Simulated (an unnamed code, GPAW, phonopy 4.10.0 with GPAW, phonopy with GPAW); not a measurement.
**CaHg (Pm-3m): zone-centre modes from displaced atoms**

Is this structure of CaHg (Pm-3m) stable at the zone centre?

Program: GPAW 26.7.0. Level of theory: DFT LDA, scalar-relativistic, plane waves, GPAW PAW setups (first level). Results are calculated unless marked as measured.

### Step 1. The structure

The structure is cubic, space group Pm-3m (No. 221). Conventional cell: a = 3.755 Å, b = 3.755 Å, c = 3.755 Å, α = 90.00°, β = 90.00°, γ = 90.00°. Nearest to Ca lie 8 Hg at 3.25 Å. Nearest to Hg lie 8 Ca at 3.25 Å. Farther neighbours are not listed.

### Step 2. A first look

A cheap run with smearing and empty bands tells whether the crystal has a gap, which sets the smearing width and the k meshes later on.

This step: DFT LDA, scalar-relativistic, plane waves, PAW (unnamed code).

The input, input.yaml:

```yaml
crystal:
  lattice:
    - [3.75465468, 0.0, 0.0]
    - [0.0, 3.75465468, 0.0]
    - [0.0, 0.0, 3.75465468]
  atoms:
    - { symbol: Ca, position: [0.0, 0.0, 0.0] }
    - { symbol: Hg, position: [0.5, 0.5, 0.5] }
kpoints:
  mp_grid: { grid: [6, 6, 6] }
hamiltonian:
  xc: lda
scf:
  occupations: { method: gaussian, width: 0.1 }
output:
  forces: true
  stress: true
  eigenvalues: true
```

On the command line:

```
$ dft run input.yaml --threads 2 --pin off --max-ram 5120MiB --backend cpu --events-out ev --progress --plain --runs-dir out
```

Numbers of over 12 decimals in the logs are rounded to 6 here.

Output:

```text
Engine: dft, aarch64-unknown-linux-gnu
Pseudopotentials: kind: paw
Pseudopotential: Ca, paw, valence charge 10, recommended cutoff 420 eV (normal), Ca.paw
Pseudopotential: Hg, paw, valence charge 20, recommended cutoff 420 eV (normal), Hg.paw
Functional definition: SPW92
  exchange = slater_x
  correlation = pw_c
Crystal: 2 atoms, lattice volume = 52.931 Å³
Basis set: ecut = 420 eV, 1021 PW (Γ)
Bands: 19, of which v1, the nominal top of the filled ones, is band 15 counted from 1 (14 counted from 0)
Symmetry: 48 space group operations
Space group: Pm-3m (ITA 221), of the structure as read, at distance tolerance 3.8e-5 Å
k-points: 20 of 216
Non-local potential: Ca, projectors of the file, l = 0: 3, l = 1: 2, l = 2: 2
Non-local potential: Hg, projectors of the file, l = 0: 3, l = 1: 2, l = 2: 2, l = 3: 1
PAW form: soft (Blöchl's): semilocal exchange-correlation on the pseudo side does not see the compensation charge
[...]
E_ewald      = -3335.470038
  E_core_change = 0.859259  (= ΣΔE_core)
  E_smearing   = -0.013206  (= −TS)
  E_closure    = 0.000000  (closes the sum)
  Σ components = -15296.327208   (vs F -15296.327208, Δ=0.00e0)
--- Forces (eV/Å), atoms counted from 1 ---
  atom   1  Ca    -0.00000000     0.00000000     0.00000000
  atom   2  Hg     0.00000000     0.00000000     0.00000000
  max |Σ_I F_I| component: 5.46e-29 eV/Å
--- Stress (GPa, compression-positive) ---
       -2.932050       0.000000       0.000000
       -0.000000      -2.932050       0.000000
        0.000000       0.000000      -2.932050
  P = ⅓ Tr σ = -2.9321 GPa (-29.321 kbar)
--- Band table (eV; the first three rows and the last of 20) ---
  k-point 0: bands = [... 11 lower, 3.7576, 3.7576, 3.7576, 12.4535, 12.4535, 15.0751, 15.0751, 15.0751]
  k-point 1: bands = [... 11 lower, 3.7243, 3.7250, 3.7671, 11.6927, 12.4342, 13.9412, 13.9412, 14.3907]
  k-point 2: bands = [... 11 lower, 3.6590, 3.7863, 4.7760, 9.4585, 12.3935, 13.1959, 13.1959, 14.9665]
  k-point 19: bands = [... 11 lower, 4.0692, 4.0692, 8.8387, 9.9889, 9.9889, 9.9889, 15.7584, 15.7584]
[key lines of the parts left out:]
SCF converged after 6 iterations
Free energy (F): -15296.327208 eV
Fermi energy:    10.714069 eV
```

Elapsed: 0.61 s, on 2 threads of Arm Neoverse V2, shared host; peak memory 0.28 GiB; 1.1 s of CPU time.

Numbers from this step:

* pressure: -2.932 GPa
* volume per atom: 26.47 Å³
* gap on the k-mesh: 0 eV

No gap opens on this mesh, so smearing is kept; the start stands at -2.9 GPa.

### Step 3. The level's own cell, GPAW LDA

A level has its own equilibrium cell, which is sought here. Plane waves don't move with the atoms and converge with the cutoff; the PAW setups add fixed atomic parts.

This step: DFT LDA, scalar-relativistic, plane waves, GPAW PAW setups (GPAW 26.7.0).

The input, relax.py:

```python
import os
import numpy as np
from ase.io import read, write
from gpaw import GPAW, PW, FermiDirac
from ase.constraints import FixSymmetry
from ase.optimize import BFGS
from ase.filters import FrechetCellFilter

def calculator(label):
    return GPAW(mode=PW(400), xc='LDA', kpts={'size': (10, 10, 10), 'gamma': True}, occupations=FermiDirac(0.1),
                convergence={'forces': 1e-4, 'density': 1e-7}, maxiter=200, txt=label + '.txt')

atoms = read('POSCAR')
atoms.set_constraint(FixSymmetry(atoms, symprec=1e-3))
atoms.calc = calculator('relax')
opt = BFGS(FrechetCellFilter(atoms), trajectory='relax.traj')
if not opt.run(fmax=0.002, steps=80):
    raise RuntimeError('relaxation not converged')
print('cell', atoms.cell.cellpar().round(4), 'volume per atom', round(atoms.get_volume() / len(atoms), 4))
```

The input, POSCAR:

```
Ca Hg
 1.0000000000000000
     3.7546546799999998    0.0000000000000000    0.0000000000000000
     0.0000000000000000    3.7546546799999998    0.0000000000000000
     0.0000000000000000    0.0000000000000000    3.7546546799999998
 Ca  Hg 
   1   1
Direct
  0.0000000000000000  0.0000000000000000  0.0000000000000000
  0.5000000000000000  0.5000000000000000  0.5000000000000000
```

On the command line:

```
$ mpirun -n 2 gpaw python relax.py
```

Output:

```text
[clock times left out]
Step          Energy          fmax
BFGS:    0       -5.296362        0.751366
BFGS:    1       -5.309169        0.650643
BFGS:    2       -5.306635        0.135614
BFGS:    3       -5.319636        0.015014
BFGS:    4       -5.318331        0.001082
cell [ 3.6268  3.6268  3.6268 90.     90.     90.    ] volume per atom 23.8524
cell [ 3.6268  3.6268  3.6268 90.     90.     90.    ] volume per atom 23.8524
```

Hardware: 2 MPI ranks.

Relaxation path:

```
step  energy less that of the first step (eV)  volume (Å³)
   1                                   0.0000        52.93
   2                                  -0.0128        52.09
   3                                  -0.0103        46.94
   4                                  -0.0233        47.79
   5                                  -0.0220        47.70
```

```
conventional cell, symmetrised  before  after  change
                         a (Å)   3.755  3.627  -3.4 %
                         b (Å)   3.755  3.627  -3.4 %
                         c (Å)   3.755  3.627  -3.4 %
              volume (Å³/atom)   26.47  23.85  -9.9 %
```

Final coordinates:

```xyz
2
Lattice="3.6268 0.0000 0.0000 0.0000 3.6268 0.0000 0.0000 0.0000 3.6268" Properties=species:S:1:pos:R:3 pbc="T T T"
Ca    0.0000    0.0000    0.0000
Hg    1.8134    1.8134    1.8134
```

Numbers from this step:

```yaml
volume_per_atom: 23.85 Å³
```

The free energy falls by 11.0 meV an atom, and the optimiser's largest gradient, the cell's included, ends at 0.001 eV/Å.

### Step 4. Displaced cells, GPAW LDA (own cell)

At the zone centre all cells move alike, so single atoms of the unit cell are moved, by 0.03 Å along the few directions that symmetry leaves unlike.

The input, forces.py:

```python
import os
import numpy as np
from ase.io import read, write
from gpaw import GPAW, PW, FermiDirac
from glob import glob
from ase.parallel import parprint, world

def calculator(label):
    return GPAW(mode=PW(400), xc='LDA', kpts={'size': (10, 10, 10), 'gamma': True}, occupations=FermiDirac(0.1),
                convergence={'forces': 1e-4, 'density': 1e-7}, maxiter=200, txt=label + '.txt')

forces = []
for name in sorted(glob('POSCAR-*')):
    atoms = read(name, format='vasp')
    atoms.calc = calculator(name.replace('POSCAR', 'disp'))
    forces.append(atoms.get_forces())
    parprint(name, 'energy', round(atoms.get_potential_energy(), 6), 'eV  largest force', round(float(abs(forces[-1]).max()), 5), 'eV/A', flush=True)
if world.rank == 0:
    np.save('forces.npy', np.array(forces))
```

The input, POSCAR:

```
Ca Hg
 1.0000000000000000
     3.6267770999999991    0.0000000000000000    0.0000000000000000
     0.0000000000000000    3.6267770999999991    0.0000000000000000
     0.0000000000000000    0.0000000000000000    3.6267770999999991
 Ca  Hg 
   1   1
Direct
  0.0000000000000000  0.0000000000000000  0.0000000000000000
  0.5000000000000000  0.5000000000000000  0.5000000000000000
```

The input, displace.py:

```python
import phonopy
from phonopy.interface.calculator import read_crystal_structure, write_supercells_with_displacements

cell, info = read_crystal_structure('POSCAR', interface_mode='vasp')
ph = phonopy.Phonopy(cell, supercell_matrix=[1, 1, 1], primitive_matrix='P')
ph.generate_displacements(distance=0.03)
write_supercells_with_displacements('vasp', ph.supercell, ph.supercells_with_displacements)
ph.save('phonopy_disp.yaml')
print(len(ph.supercells_with_displacements), 'displaced supercells of', len(ph.supercell), 'atoms')
```

On the command line:

```
$ python displace.py
$ mpirun -n 2 gpaw python forces.py
```

Output:

```text
POSCAR-001 energy -5.301204 eV  largest force 0.08399 eV/A
POSCAR-002 energy -5.301203 eV  largest force 0.08403 eV/A
```

The largest force component is 0.084 eV/Å.

### Step 5. Force constants by phonopy, GPAW LDA (own cell)

Forces over shifts give the constants, symmetry fills in the rest, and the drift of the forces is removed so that the acoustic modes vanish at Γ.

The input, phonons.py:

```python
import numpy as np
import phonopy

ph = phonopy.load('phonopy_disp.yaml', produce_fc=False, is_nac=False)
f = np.load('forces.npy')
ph.forces = f - f.mean(axis=1, keepdims=True)
ph.produce_force_constants()
ph.symmetrize_force_constants()
ph.run_qpoints([[0, 0, 0]])
print('THz', np.round(ph.qpoints.frequencies[0], 3))
ph.set_irreps([0, 0, 0], degeneracy_tolerance=0.05)
ph.show_irreps()
```

On the command line:

```
$ python phonons.py
```

Output:

```text
THz [0.    0.    0.    4.526 4.526 4.526]

-------------------------------
  Irreducible representations
-------------------------------
q-point: [0. 0. 0.]
Point group: m-3m
Point group at q-point: m-3m

Original rotation matrices:

     1         2         3         4         5         6
 --------  --------  --------  --------  --------  --------
  1  0  0  -1  0  0   0 -1  0   0  1  0  -1  0  0   1  0  0
  0  1  0   0 -1  0   1  0  0  -1  0  0   0 -1  0   0  1  0
  0  0  1   0  0 -1   0  0  1   0  0 -1   0  0  1   0  0 -1

     7         8         9        10        11        12
 --------  --------  --------  --------  --------  --------
  0  1  0   0 -1  0   1  0  0  -1  0  0   0 -1  0   0  1  0
 -1  0  0   1  0  0   0 -1  0   0  1  0  -1  0  0   1  0  0
  0  0  1   0  0 -1   0  0 -1   0  0  1   0  0 -1   0  0  1

    13        14        15        16        17        18
 --------  --------  --------  --------  --------  --------
 -1  0  0   1  0  0   0  1  0   0 -1  0   0  0  1   0  0 -1
  0  1  0   0 -1  0   1  0  0  -1  0  0   1  0  0  -1  0  0
  0  0 -1   0  0  1   0  0 -1   0  0  1   0  1  0   0 -1  0

    19        20        21        22        23        24
 --------  --------  --------  --------  --------  --------
  0  0  1   0  0 -1   0  0  1   0  0 -1   0  0  1   0  0 -1
  0 -1  0   0  1  0  -1  0  0   1  0  0   0  1  0   0 -1  0
  1  0  0  -1  0  0   0 -1  0   0  1  0  -1  0  0   1  0  0

    25        26        27        28        29        30
 --------  --------  --------  --------  --------  --------
  0  0 -1   0  0  1   0  0 -1   0  0  1   0  0 -1   0  0  1
  1  0  0  -1  0  0   0 -1  0   0  1  0  -1  0  0   1  0  0
  0 -1  0   0  1  0  -1  0  0   1  0  0   0  1  0   0 -1  0

    31        32        33        34        35        36
 --------  --------  --------  --------  --------  --------
  0  0 -1   0  0  1   0  1  0   0 -1  0   1  0  0  -1  0  0
[...]
37        38        39        40        41        42
 --------  --------  --------  --------  --------  --------
[...]
43        44        45        46        47        48
 --------  --------  --------  --------  --------  --------
[...]
Transformation matrix:

 1.000  0.000  0.000
 0.000  1.000  0.000
 0.000  0.000  1.000

Rotation matrices after transformation matrix:

     E         i        C4        S4       C4^2       sgh
 --------  --------  --------  --------  --------  --------
[...]
C4        S4       C4^2       sgh       C2        sgd
 --------  --------  --------  --------  --------  --------
[...]
C4^2       sgh       C2        sgd       C3        S6
 --------  --------  --------  --------  --------  --------
[...]
C2        sgd       C3        S6        C4        S4
 --------  --------  --------  --------  --------  --------
[...]
C3        S6        C2        sgd       C3        S6
 --------  --------  --------  --------  --------  --------
[...]
C4        S4        C3        S6        C4        S4
 --------  --------  --------  --------  --------  --------
[...]
0  1  0   0 -1  0   0  0  1   0  0 -1   0  0  1   0  0 -1
  1  0  0  -1  0  0   1  0  0  -1  0  0   0 -1  0   0  1  0

    C3        S6        C2        sgd       C3        S6
 --------  --------  --------  --------  --------  --------
  0 -1  0   0  1  0  -1  0  0   1  0  0   0 -1  0   0  1  0
  0  0  1   0  0 -1   0  0  1   0  0 -1   0  0 -1   0  0  1
 -1  0  0   1  0  0   0  1  0   0 -1  0   1  0  0  -1  0  0

    C2        sgd       C3        S6        C4        S4
 --------  --------  --------  --------  --------  --------
 -1  0  0   1  0  0   0  1  0   0 -1  0   1  0  0  -1  0  0
  0  0 -1   0  0  1   0  0 -1   0  0  1   0  0 -1   0  0  1
  0 -1  0   0  1  0  -1  0  0   1  0  0   0  1  0   0 -1  0

Character table:

  1 (   0.000): T1u
    ( 3,   0.0) ( 3, 180.0) ( 1,   0.0) ( 1, 180.0) ( 1, 180.0) ( 1,   0.0)
    ( 1,   0.0) ( 1, 180.0) ( 1, 180.0) ( 1,   0.0) ( 1, 180.0) ( 1,   0.0)
    ( 1, 180.0) ( 1,   0.0) ( 1, 180.0) ( 1,   0.0) ( 0,   0.0) ( 0,   0.0)
    ( 1, 180.0) ( 1,   0.0) ( 0,   0.0) ( 0,   0.0) ( 1,   0.0) ( 1, 180.0)
    ( 0,   0.0) ( 0,   0.0) ( 1, 180.0) ( 1,   0.0) ( 0,   0.0) ( 0,   0.0)
    ( 1,   0.0) ( 1, 180.0) ( 0,   0.0) ( 0,   0.0) ( 1,   0.0) ( 1, 180.0)
    ( 0,   0.0) ( 0,   0.0) ( 1, 180.0) ( 1,   0.0) ( 0,   0.0) ( 0,   0.0)
    ( 1, 180.0) ( 1,   0.0) ( 0,   0.0) ( 0,   0.0) ( 1,   0.0) ( 1, 180.0)

  4 (   4.526): T1u
    ( 3,   0.0) ( 3, 180.0) ( 1,   0.0) ( 1, 180.0) ( 1, 180.0) ( 1,   0.0)
    ( 1,   0.0) ( 1, 180.0) ( 1, 180.0) ( 1,   0.0) ( 1, 180.0) ( 1,   0.0)
    ( 1, 180.0) ( 1,   0.0) ( 1, 180.0) ( 1,   0.0) ( 0,   0.0) ( 0,   0.0)
    ( 1, 180.0) ( 1,   0.0) ( 0,   0.0) ( 0,   0.0) ( 1,   0.0) ( 1, 180.0)
    ( 0,   0.0) ( 0,   0.0) ( 1, 180.0) ( 1,   0.0) ( 0,   0.0) ( 0,   0.0)
    ( 1,   0.0) ( 1, 180.0) ( 0,   0.0) ( 0,   0.0) ( 1,   0.0) ( 1, 180.0)
    ( 0,   0.0) ( 0,   0.0) ( 1, 180.0) ( 1,   0.0) ( 0,   0.0) ( 0,   0.0)
    ( 1, 180.0) ( 1,   0.0) ( 0,   0.0) ( 0,   0.0) ( 1,   0.0) ( 1, 180.0)
```

Worked out from the results:

| Quantity | Value |
| --- | --- |
| highest optical zone-centre mode (no LO-TO term) | 151.0 cm⁻¹ |
| lowest optical zone-centre mode | 151.0 cm⁻¹ |

No LO-TO term; unit eigenvectors of the mass-weighted matrix. Modes at Γ, with each element's share of the kinetic energy:

| mode | frequency (cm⁻¹) | symmetry | Ca % | Hg % |
| --- | --- | --- | --- | --- |
| 1 | 0.0 | T1u | 17 | 83 |
| 2 | 0.0 | T1u | 17 | 83 |
| 3 | 0.0 | T1u | 17 | 83 |
| 4 | 151.0 | T1u | 83 | 17 |
| 5 | 151.0 | T1u | 83 | 17 |
| 6 | 151.0 | T1u | 83 | 17 |

Displacements in mode 4 (151.0 cm⁻¹), the largest set to 1:
```
Ca1  0.00  0.00  1.00
Hg2  0.00  0.00 -0.20
```

The lowest optical mode at Γ lies at 151 cm⁻¹.

### Step 6. What came out

| Item | Value |
| --- | --- |
| space group after relaxation | Pm-3m |
| highest optical zone-centre mode (no LO-TO term) (first level) | 151.0 cm⁻¹ |

**Reading.** With GPAW LDA the optical modes of CaHg at the zone centre lie at 151 cm⁻¹, so it is stable at Γ. Run on this crystal but set aside and not shown: SIESTA LDA SZP (a grid too coarse for forces; it missed the first level by 19 % in the root mean square); CP2K LDA DZVP-MOLOPT-SR-GTH (Gaussian sets with semicore s-block shells gave wrong forces in tests; it missed the first level by 0.27 % in the root mean square). These are harmonic frequencies at zero temperature: anharmonic shifts and linewidths and thermal expansion are left out. Spin-orbit coupling is left out, which can matter for the heavy elements here. In a metal the frequencies hang on the k mesh and the smearing, most of all near Kohn anomalies. The structure comes from a database and need not be the phase that is stable at ambient conditions. The electrons are smeared by 0.1 eV in the forces, which acts like an electron temperature; in a metal or semimetal, modes can move by several per cent with it and with the k mesh.

[Host names and launcher messages were left out of these logs when they were recorded.]

[Logs are printed without paths, hosts, clocks, repeated set-up lines and the standing remarks that a program may print on its own settings, such as how far it seeks lower states.]

[Hosts, paths, dates, database ids (printed as entryN), source tags and the programs' standing remarks are cut or masked in the printed files.]
